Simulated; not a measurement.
# LiMnP2O7: paramagnetic NMR shifts

How far does Mn shift the 7Li, 31P and 17O resonances of LiMnP2O7 at 320 K?

Main program and level: unnamed code; DFT, PBEsol+U, plane-wave PAW, default files (PAW set soft_2), collinear spin, scalar-relativistic.

**1. The starting structure**

The structure is monoclinic, space group Cc (No. 9). Conventional cell: a = 15.522 Å, b = 4.979 Å, c = 8.772 Å, α = 90.00°, β = 111.33°, γ = 90.00°. Nearest to Mn lie 4 O at 1.87 to 1.93 Å. Nearest to P lie 4 O at 1.48 to 1.67 Å. P has 4 O at 1.48 to 1.65 Å nearest. O has 1 P at 1.56 Å and 1 Mn at 1.93 Å and 1 Li at 2.20 Å nearest. Nearest to O lie 1 P at 1.54 Å and 1 Mn at 1.88 Å. O has 2 P at 1.65 to 1.67 Å nearest. Farther neighbours and most contacts between anions are not listed.

The cell is a computed entry of the Materials Project; it need not be the form that is stable at ambient conditions. The atoms were relaxed beforehand at this level of theory at fixed cell, with all moments parallel.

**2. All moments parallel**

With all Mn moments parallel, the spin density at each nucleus is that of the fully magnetised paramagnet. A Hubbard U holds the open shell closer to the ion than the plain functional does, which changes how much spin reaches the ligands.

input.yaml reads:

```yaml
crystal:
  lattice:
    - [7.761013, -2.48928, 0.0]
    - [7.761013, 2.48928, 0.0]
    - [-3.191488, 0.0, 8.171263]
  atoms:
    - { symbol: Mn, position: [0.6001131008, 0.405801127, 0.535626846], spin: 4.0 }
    - { symbol: Mn, position: [0.405801127, 0.6001131008, 0.035626846], spin: 4.0 }
    - { symbol: P, position: [0.9422328531, 0.259432641, 0.3083307472] }
    - { symbol: P, position: [0.259432641, 0.9422328531, 0.8083307472] }
    - { symbol: P, position: [0.0574787534, 0.74951405, 0.6789847223] }
    - { symbol: P, position: [0.74951405, 0.0574787534, 0.1789847223] }
    - { symbol: O, position: [0.1522649331, 0.6603936851, 0.850405006] }
    - { symbol: O, position: [0.6928492602, 0.4987178425, 0.1976909216] }
    - { symbol: O, position: [0.007147484, 0.9964164971, 0.2110543955] }
    - { symbol: O, position: [0.4987178425, 0.6928492602, 0.6976909216] }
    - { symbol: O, position: [0.4991563392, 0.3131224222, 0.0762773011] }
    - { symbol: O, position: [0.8509783235, 0.3366483763, 0.4725109916] }
    - { symbol: O, position: [0.7931561375, 0.8610807842, 0.5957736103] }
    - { symbol: O, position: [0.3366483763, 0.8509783235, 0.9725109916] }
    - { symbol: O, position: [0.9964164971, 0.007147484, 0.7110543955] }
    - { symbol: O, position: [0.1515822531, 0.2055846568, 0.8290336803] }
    - { symbol: O, position: [0.2055846568, 0.1515822531, 0.3290336803] }
    - { symbol: O, position: [0.8610807842, 0.7931561375, 0.0957736103] }
    - { symbol: O, position: [0.3131224222, 0.4991563392, 0.5762773011] }
    - { symbol: O, position: [0.6603936851, 0.1522649331, 0.350405006] }
    - { symbol: Li, position: [0.4770348096, 0.1090866704, 0.4400417782] }
    - { symbol: Li, position: [0.1090866704, 0.4770348096, 0.9400417782] }
magnetization:
  spin_polarized: true
kpoints:
  mp_grid: { grid: [5, 5, 3] }
scf:
  lower_state_search: "off"
  occupations: { method: fermi_dirac, width: 0.02 }
hamiltonian:
  xc: pbesol
  hubbard: [{ species: Mn, l: d, u_eff: 5 }]
output:
  efg:
    contact_densities: true
    quadrupole_moments_barn: { Mn: 0.33, O: -0.02558, Li: -0.0401 }
  forces: false
  write_density: true
  write_potential: true
  elf: true
  volumetric_format: npy
```

Run with:

```sh
$ dft run input.yaml --threads 4 --pin off --max-ram 16384MiB --backend cpu --events-out ev --progress --plain --runs-dir out
```

Numbers of over 12 decimals in the logs are rounded to 6 here.

What it wrote:

```text
[a pick of lines, long numbers rounded; other set-up, energy and force rows are left out]
Functional definition: PBEsol
Crystal: 22 atoms, lattice volume = 315.727 Å³
Basis set: ecut = 420 eV, 6155 PW (Γ)
Symmetry: 2 space group operations
Magnetic group: BNS 9.37 (UNI 44), of the structure as read, at distance tolerance 6.8e-5 Å
k-points: 24 of 75 (time reversal used)
Functional: x = pbesol(κ = 0.804, μ = 0.123457), c = pbesol(β = 0.046)
SCF iter   1: F=—  HF=-18988.648225 eV  |F-HF|=—  |Δ(HF+E_count)|=         —  Δρ=2.39e-1 (↑9.84e-2 ↓2.39e-1)  dr2=4.62e2  dr2_m=1.70e1  M=2.812 μB ∫|m|=4.194 μB  β_m=0.30  ethr=3.10e-3  ⟨swp⟩=7.1  Hψ=21340  notcnv=0  defer=151
preconditioner: auto → none  [metal: Δε(μ)=0.003 eV  Ē_g=14.922 eV  σ=0.020 eV  W_gap=0.03  n_scr=64 (ndim 8)  ℏωp=22.9 eV  f_vac=0.152  D(μ)=29.70/eV (n_scr^D=378)  sad-step TF]
SCF iter   2: F=—  HF=-18971.234582 eV  |F-HF|=—  |Δ(HF+E_count)|=    1.74e1  Δρ=7.26e-2 (↑7.26e-2 ↓6.86e-2)  dr2=4.39e1  dr2_m=8.93e-1  M=8.000 μB ∫|m|=8.568 μB  β_m=0.30  ethr=3.10e-3  ⟨swp⟩=5.8  Hψ=13738  notcnv=0  defer=785
preconditioner: auto → Resta (q_TF=auto, 2.382 Å⁻¹)  ε∞=3.1  [insulator: Δε(μ)=1.937 eV  Ē_g=15.761 eV  σ=0.020 eV  W_gap=1.00  n_scr=64 (ndim 8)  ℏωp=22.9 eV  f_vac=0.142  D(μ)=0.00/eV (n_scr^D=0)  ε∞_Penn≈3.1]
SCF iter   3: F=—  HF=-18963.396871 eV  |F-HF|=—  |Δ(HF+E_count)|=    7.84e0  Δρ=4.15e-2 (↑3.48e-2 ↓4.15e-2)  dr2=1.22e1  dr2_m=5.34e-1  M=8.000 μB ∫|m|=8.725 μB  β_m=0.30  ethr=3.10e-3  ⟨swp⟩=3.9  Hψ=9419  notcnv=0  defer=951
SCF iter   4: F=—  HF=-18961.762144 eV  |F-HF|=—  |Δ(HF+E_count)|=    1.63e0  Δρ=2.24e-2 (↑1.78e-2 ↓2.24e-2)  dr2=2.18e0  dr2_m=4.73e-1  M=8.000 μB ∫|m|=8.918 μB  β_m=0.39  ethr=3.10e-3  ⟨swp⟩=3.5  Hψ=9255  notcnv=0  defer=932
SCF iter   5: F=—  HF=-18962.069359 eV  |F-HF|=—  |Δ(HF+E_count)|=   3.07e-1  Δρ=1.29e-2 (↑9.48e-3 ↓1.29e-2)  dr2=6.77e-1  dr2_m=1.42e-1  M=8.000 μB ∫|m|=8.934 μB  β_m=0.56  ethr=1.56e-3  ⟨swp⟩=3.1  Hψ=6143  notcnv=0  defer=890
SCF iter   6: F=—  HF=-18962.360912 eV  |F-HF|=—  |Δ(HF+E_count)|=   2.92e-1  Δρ=2.38e-3 (↑2.38e-3 ↓2.03e-3)  dr2=6.75e-2  dr2_m=1.55e-3  M=8.000 μB ∫|m|=8.929 μB  β_m=0.59  ethr=4.84e-4  ⟨swp⟩=3.5  Hψ=8258  notcnv=0  defer=890
SCF iter   7: F=—  HF=-18962.368913 eV  |F-HF|=—  |Δ(HF+E_count)|=   8.00e-3  Δρ=1.35e-3 (↑1.35e-3 ↓1.01e-3)  dr2=1.66e-2  dr2_m=8.63e-4  M=8.000 μB ∫|m|=8.919 μB  β_m=0.63  ethr=4.82e-5  ⟨swp⟩=3.1  Hψ=6981  notcnv=0  defer=890
SCF iter   8: F=—  HF=-18962.377905 eV  |F-HF|=—  |Δ(HF+E_count)|=   8.99e-3  Δρ=5.11e-4 (↑4.18e-4 ↓5.11e-4)  dr2=2.98e-3  dr2_m=1.60e-4  M=8.000 μB ∫|m|=8.908 μB  β_m=0.82  ethr=1.19e-5  ⟨swp⟩=2.9  Hψ=6953  notcnv=0  defer=894
SCF iter   9: F=—  HF=-18962.382646 eV  |F-HF|=—  |Δ(HF+E_count)|=   4.74e-3  Δρ=3.64e-4 (↑3.64e-4 ↓3.51e-4)  dr2=1.48e-3  dr2_m=5.88e-6  M=8.000 μB ∫|m|=8.900 μB  β_m=0.74  ethr=2.13e-6  ⟨swp⟩=2.9  Hψ=7255  notcnv=0  defer=899
SCF iter  10: F=—  HF=-18962.383136 eV  |F-HF|=—  |Δ(HF+E_count)|=   4.90e-4  Δρ=9.98e-5 (↑9.98e-5 ↓5.85e-5)  dr2=5.92e-5  dr2_m=3.65e-6  M=8.000 μB ∫|m|=8.893 μB  β_m=0.76  ethr=1.06e-6  ⟨swp⟩=2.3  Hψ=7056  notcnv=0  defer=899
SCF iter  11: F=—  HF=-18962.383081 eV  |F-HF|=—  |Δ(HF+E_count)|=   5.51e-5  Δρ=6.84e-5 (↑6.84e-5 ↓3.59e-5)  dr2=2.42e-5  dr2_m=1.85e-6  M=8.000 μB ∫|m|=8.892 μB  β_m=0.75  ethr=4.23e-8  ⟨swp⟩=2.8  Hψ=6985  notcnv=0  defer=899
SCF iter  12: F=—  HF=-18962.383085 eV  |F-HF|=—  |Δ(HF+E_count)|=   4.50e-6  Δρ=2.26e-5 (↑2.26e-5 ↓1.86e-5)  dr2=3.68e-6  dr2_m=1.77e-7  M=8.000 μB ∫|m|=8.892 μB  β_m=0.78  ethr=1.73e-8  ⟨swp⟩=2.1  Hψ=6992  notcnv=0  defer=899
SCF iter  13: F=—  HF=-18962.383090 eV  |F-HF|=—  |Δ(HF+E_count)|=   4.24e-6  Δρ=2.03e-5 (↑2.03e-5 ↓8.65e-6)  dr2=2.25e-6  dr2_m=1.21e-7  M=8.000 μB ∫|m|=8.891 μB  β_m=0.71  ethr=2.63e-9  ⟨swp⟩=2.6  Hψ=7259  notcnv=0  defer=899
SCF iter  14: F=-18962.383090 eV  HF=-18962.383090 eV  |F-HF|=3.74e-8  |Δ(HF+E_count)|=   2.45e-7  Δρ=3.18e-6 (↑1.89e-6 ↓3.18e-6)  dr2=7.22e-8  dr2_m=4.52e-9  M=8.000 μB ∫|m|=8.891 μB  ethr=7.14e-11  ⟨swp⟩=15.9  Hψ=30428  notcnv=0
SCF 1 converged in 14 iterations: F = -18962.383090 eV  dr2 = 7.22e-8
SCF converged after 14 iterations
Magnetization: 8.0000 μB (74.0000 up, 66.0000 down)
Absolute magnetization: 8.9149 μB (∫|ρ↑−ρ↓|, with the PAW one-centre terms)
Per-site moments (μB) at R_I (Å): [(3.343897, 0.771516), (3.343897, 0.771516), (0.00289942, 0.609581), (0.00289942, 0.609581), (0.0023217, 0.609634), (0.0023217, 0.609634), (-0.021820, 0.642324), (-0.013198, 0.635374), (0.019418, 0.680768), (-0.013198, 0.635374), (-0.017498, 0.642614), (-0.018964, 0.635874), (-0.016244, 0.609634), (-0.018964, 0.635874), (0.019418, 0.680768), (-0.024115, 0.609581), (-0.024115, 0.609581), (-0.016244, 0.609634), (-0.017498, 0.642614), (-0.021820, 0.642324), (-4.764112534689777e-5, 0.767009), (-4.764112534670588e-5, 0.767009)]
Free energy (F): -18962.383090 eV
Fermi energy:    2.707773 eV
--- PAW observables at the nuclei: V_zz in 10²¹ V/m², potentials from the cell's mean, atoms counted from 1 ---
  atom   1  Mn V_zz =    +6.435250   η = 0.2847   by run symmetry: allowed   C_q = +51.3492 MHz
[...]
atom   4  P  V_zz =    +6.631081   η = 0.7339   by run symmetry: allowed
            electrostatic potential = -1486.470260 V   contact ρ = 15950.036555 e/Å³   contact ρ_s (e/Å³): all electrons +0.242435, valence +0.236669
  atom   5  P  V_zz =    -5.726142   η = 0.9546   by run symmetry: allowed
            electrostatic potential = -1486.180689 V   contact ρ = 15950.231870 e/Å³   contact ρ_s (e/Å³): all electrons +0.196068, valence +0.191620
  atom   6  P  V_zz =    -5.726142   η = 0.9546   by run symmetry: allowed
            electrostatic potential = -1486.180689 V   contact ρ = 15950.231870 e/Å³   contact ρ_s (e/Å³): all electrons +0.196068, valence +0.191620
  atom   7  O  V_zz =   +10.053486   η = 0.5898   by run symmetry: allowed   C_q = -6.2183 MHz
            electrostatic potential = -616.915452 V   contact ρ = 2142.398563 e/Å³   contact ρ_s (e/Å³): all electrons -0.055818, valence -0.098886
  atom   8  O  V_zz =   +10.732445   η = 0.3027   by run symmetry: allowed   C_q = -6.6382 MHz
            electrostatic potential = -617.356235 V   contact ρ = 2142.723566 e/Å³   contact ρ_s (e/Å³): all electrons -0.062430, valence -0.086387
  atom   9  O  V_zz =   -10.758672   η = 0.9586   by run symmetry: allowed   C_q = +6.6545 MHz
            electrostatic potential = -616.016402 V   contact ρ = 2142.687723 e/Å³   contact ρ_s (e/Å³): all electrons +0.327112, valence +0.356619
  atom  10  O  V_zz =   +10.732445   η = 0.3027   by run symmetry: allowed   C_q = -6.6382 MHz
            electrostatic potential = -617.356235 V   contact ρ = 2142.723566 e/Å³   contact ρ_s (e/Å³): all electrons -0.062430, valence -0.086387
  atom  11  O  V_zz =   +10.191189   η = 0.5217   by run symmetry: allowed   C_q = -6.3035 MHz
            electrostatic potential = -616.947289 V   contact ρ = 2142.309499 e/Å³   contact ρ_s (e/Å³): all electrons -0.058718, valence -0.092411
  atom  12  O  V_zz =   +10.396107   η = 0.4381   by run symmetry: allowed   C_q = -6.4302 MHz
            electrostatic potential = -617.343026 V   contact ρ = 2142.939648 e/Å³   contact ρ_s (e/Å³): all electrons -0.023372, valence -0.061736
  atom  13  O  V_zz =    +7.820941   η = 0.1929   by run symmetry: allowed   C_q = -4.8374 MHz
            electrostatic potential = -618.214682 V   contact ρ = 2143.573445 e/Å³   contact ρ_s (e/Å³): all electrons +0.000351, valence -0.035614
  atom  14  O  V_zz =   +10.396107   η = 0.4381   by run symmetry: allowed   C_q = -6.4302 MHz
            electrostatic potential = -617.343026 V   contact ρ = 2142.939648 e/Å³   contact ρ_s (e/Å³): all electrons -0.023372, valence -0.061736
  atom  15  O  V_zz =   -10.758672   η = 0.9586   by run symmetry: allowed   C_q = +6.6545 MHz
            electrostatic potential = -616.016402 V   contact ρ = 2142.687723 e/Å³   contact ρ_s (e/Å³): all electrons +0.327112, valence +0.356619
  atom  16  O  V_zz =    +8.053743   η = 0.2343   by run symmetry: allowed   C_q = -4.9814 MHz
            electrostatic potential = -618.325533 V   contact ρ = 2143.260691 e/Å³   contact ρ_s (e/Å³): all electrons +0.014199, valence -0.039871
  atom  17  O  V_zz =    +8.053743   η = 0.2343   by run symmetry: allowed   C_q = -4.9814 MHz
            electrostatic potential = -618.325533 V   contact ρ = 2143.260691 e/Å³   contact ρ_s (e/Å³): all electrons +0.014199, valence -0.039871
  atom  18  O  V_zz =    +7.820941   η = 0.1929   by run symmetry: allowed   C_q = -4.8374 MHz
            electrostatic potential = -618.214682 V   contact ρ = 2143.573445 e/Å³   contact ρ_s (e/Å³): all electrons +0.000351, valence -0.035614
  atom  19  O  V_zz =   +10.191189   η = 0.5217   by run symmetry: allowed   C_q = -6.3035 MHz
            electrostatic potential = -616.947289 V   contact ρ = 2142.309499 e/Å³   contact ρ_s (e/Å³): all electrons -0.058718, valence -0.092411
  atom  20  O  V_zz =   +10.053486   η = 0.5898   by run symmetry: allowed   C_q = -6.2183 MHz
            electrostatic potential = -616.915452 V   contact ρ = 2142.398563 e/Å³   contact ρ_s (e/Å³): all electrons -0.055818, valence -0.098886
  atom  21  Li V_zz =    -0.234710   η = 0.5414   by run symmetry: allowed   C_q = +0.2276 MHz
            electrostatic potential = -166.170539 V   contact ρ = 92.940188 e/Å³   contact ρ_s (e/Å³): all electrons +0.002043, valence +0.001960
  atom  22  Li V_zz =    -0.234710   η = 0.5414   by run symmetry: allowed   C_q = +0.2276 MHz
            electrostatic potential = -166.170539 V   contact ρ = 92.940188 e/Å³   contact ρ_s (e/Å³): all electrons +0.002043, valence +0.001960
--- Band table (eV; the first three rows and the last of 48) ---
  k-point 0 ↑: bands = ["-79.4816", "-79.4816", "-48.3514", "-48.3514", "-48.3147", "-48.3145", "-48.2361", "-48.2361", "-39.8619", "-39.8619", "-19.1931", "-19.0795", "-17.7566", "-17.7188", "-16.6836", "-16.5563", "-16.4144", "-16.0590", "-15.8737", "-15.8019", "-15.5625", "-15.5481", "-15.3593", "-15.3527", "-7.1969", "-7.1515", "-6.6869", "-5.3355", "-5.0430", "-4.9489", "-4.7133", "-4.4800", "-4.3331", "-3.9628" [...]
  k-point 1 ↑: bands = ["-79.4816", "-79.4816", "-48.3514", "-48.3514", "-48.3146", "-48.3146", "-48.2361", "-48.2361", "-39.8619", "-39.8619", "-19.1660", "-19.1093", "-17.7474", "-17.7285", "-16.6676", "-16.6166", "-16.2938", "-16.1275", "-15.8608", "-15.8275", "-15.5544", "-15.5483", "-15.3585", "-15.3552", "-7.1839", "-7.1595", "-6.4803", "-5.9231", "-4.9250", "-4.8151", "-4.5029", "-4.4422", "-4.2074", "-4.1058" [...]
  k-point 2 ↑: bands = ["-79.4816", "-79.4816", "-48.3514", "-48.3514", "-48.3147", "-48.3145", "-48.2362", "-48.2361", "-39.8619", "-39.8619", "-19.1744", "-19.0808", "-17.7481", "-17.7103", "-16.7055", "-16.5473", "-16.4130", "-16.0670", "-15.8685", "-15.8080", "-15.5905", "-15.5443", "-15.3835", "-15.3516", "-7.2169", "-7.1515", "-6.6430", "-5.3261", "-5.0890", "-5.0112", "-4.6125", "-4.4397", "-4.3244", "-3.9697" [...]
  k-point 23 ↓: bands = ["-75.1565", "-75.1565", "-44.3108", "-44.3108", "-44.2758", "-44.2757", "-43.5936", "-43.5936", "-39.8616", "-39.8616", "-19.1250", "-19.0826", "-17.7444", "-17.7112", "-16.6378", "-16.5832", "-16.2650", "-16.1282", "-15.8451", "-15.7998", "-15.5923", "-15.5733", "-15.4041", "-15.3848", "-7.1478", "-7.0959", "-6.0212", "-5.5177", "-4.5668", "-4.4690", "-4.0490", "-3.6879", "-3.6245", "-3.6013 [...]
Occupation matrices written to <dir>
```

Wall time 96 s (4 threads of Arm Neoverse V1, shared host); peak memory 1.8 GiB; 6.2 min of CPU time.

The cell holds 8.00 μB on 2 Mn, so S = 2.00. The contact field is B = (2μ₀/3) μB ρ_s, 7.769 T for 1 e/Å³, and A_iso = γB/(2πS) sums over all ions. The valence part leaves out the polarisation of the shells that the files keep in the core (H has none; for Li and Na most or all inner electrons count as valence):

```csv
site,atom,atoms in cell,links to Mn,field (T),valence part (T),A_iso (MHz)
Li,21,2,1 Mn through links of 96° (2),0.0159,0.0152,0.131
P(1),3,2,3 Mn through links of 119° (1) and 135 to 137° (2),1.88,1.84,16.2
P(2),5,2,3 Mn through links of 119° (1) and 132 to 134° (2),1.52,1.49,13.1
O(1),7,2,bonded to 1 Mn at 1.93 Å,-0.434,-0.768,1.25
O(2),8,2,bonded to 1 Mn at 1.88 Å,-0.485,-0.671,1.40
O(3),9,2,bonded to 1 Mn at 2.51 Å,2.54,2.77,-7.34
O(4),11,2,bonded to 1 Mn at 1.92 Å,-0.456,-0.718,1.32
O(5),12,2,bonded to 1 Mn at 1.87 Å,-0.182,-0.480,0.524
O(6),13,2,no Mn within 3.2 Å,0.00273,-0.277,-0.00788
O(7),16,2,no Mn within 3.2 Å,0.110,-0.310,-0.318
```

Spin density in the bc plane of the conventional cell at fractional x = 0.094, with atoms of P and O within 0.2 Å of it.

Ten even steps from '0' (-0.063 e/Å³) to '9' (0.044 e/Å³), each cell a mean:
```
65555665543786
65555555677566
65555555667666
55555556666666
55555566666655
55555567866665
55566657866666
55666651297665
55667764576665
55667776566555
56655676665555
66952466665555
67844556655555
66568655555555
66667665555555
66666665555555
55566666555555
56666786555555
56666685566655
56669704666655
55667635776655
55566556776655
55555666655666
65555666532976
```
Columns run along b (5.0 Å), rows up along c (8.8 Å), edges of the conventional cell, whose origin can differ from the input's. Atoms in or near the plane, at fractional coordinates: P at (0.16, 0.31), P at (0.84, 0.81), O at (0.40, 0.20), O at (0.60, 0.70), O at (0.24, 0.47), O at (0.76, 0.97).

(Part 1 of 2 ends here.)

[Logs are printed without paths, hosts, clocks, repeated set-up lines and the standing remarks that a program may print on its own settings, such as how far it seeks lower states.]

[Hosts, paths, dates, database ids (printed as entryN), source tags and the programs' standing remarks are cut or masked in the printed files.]
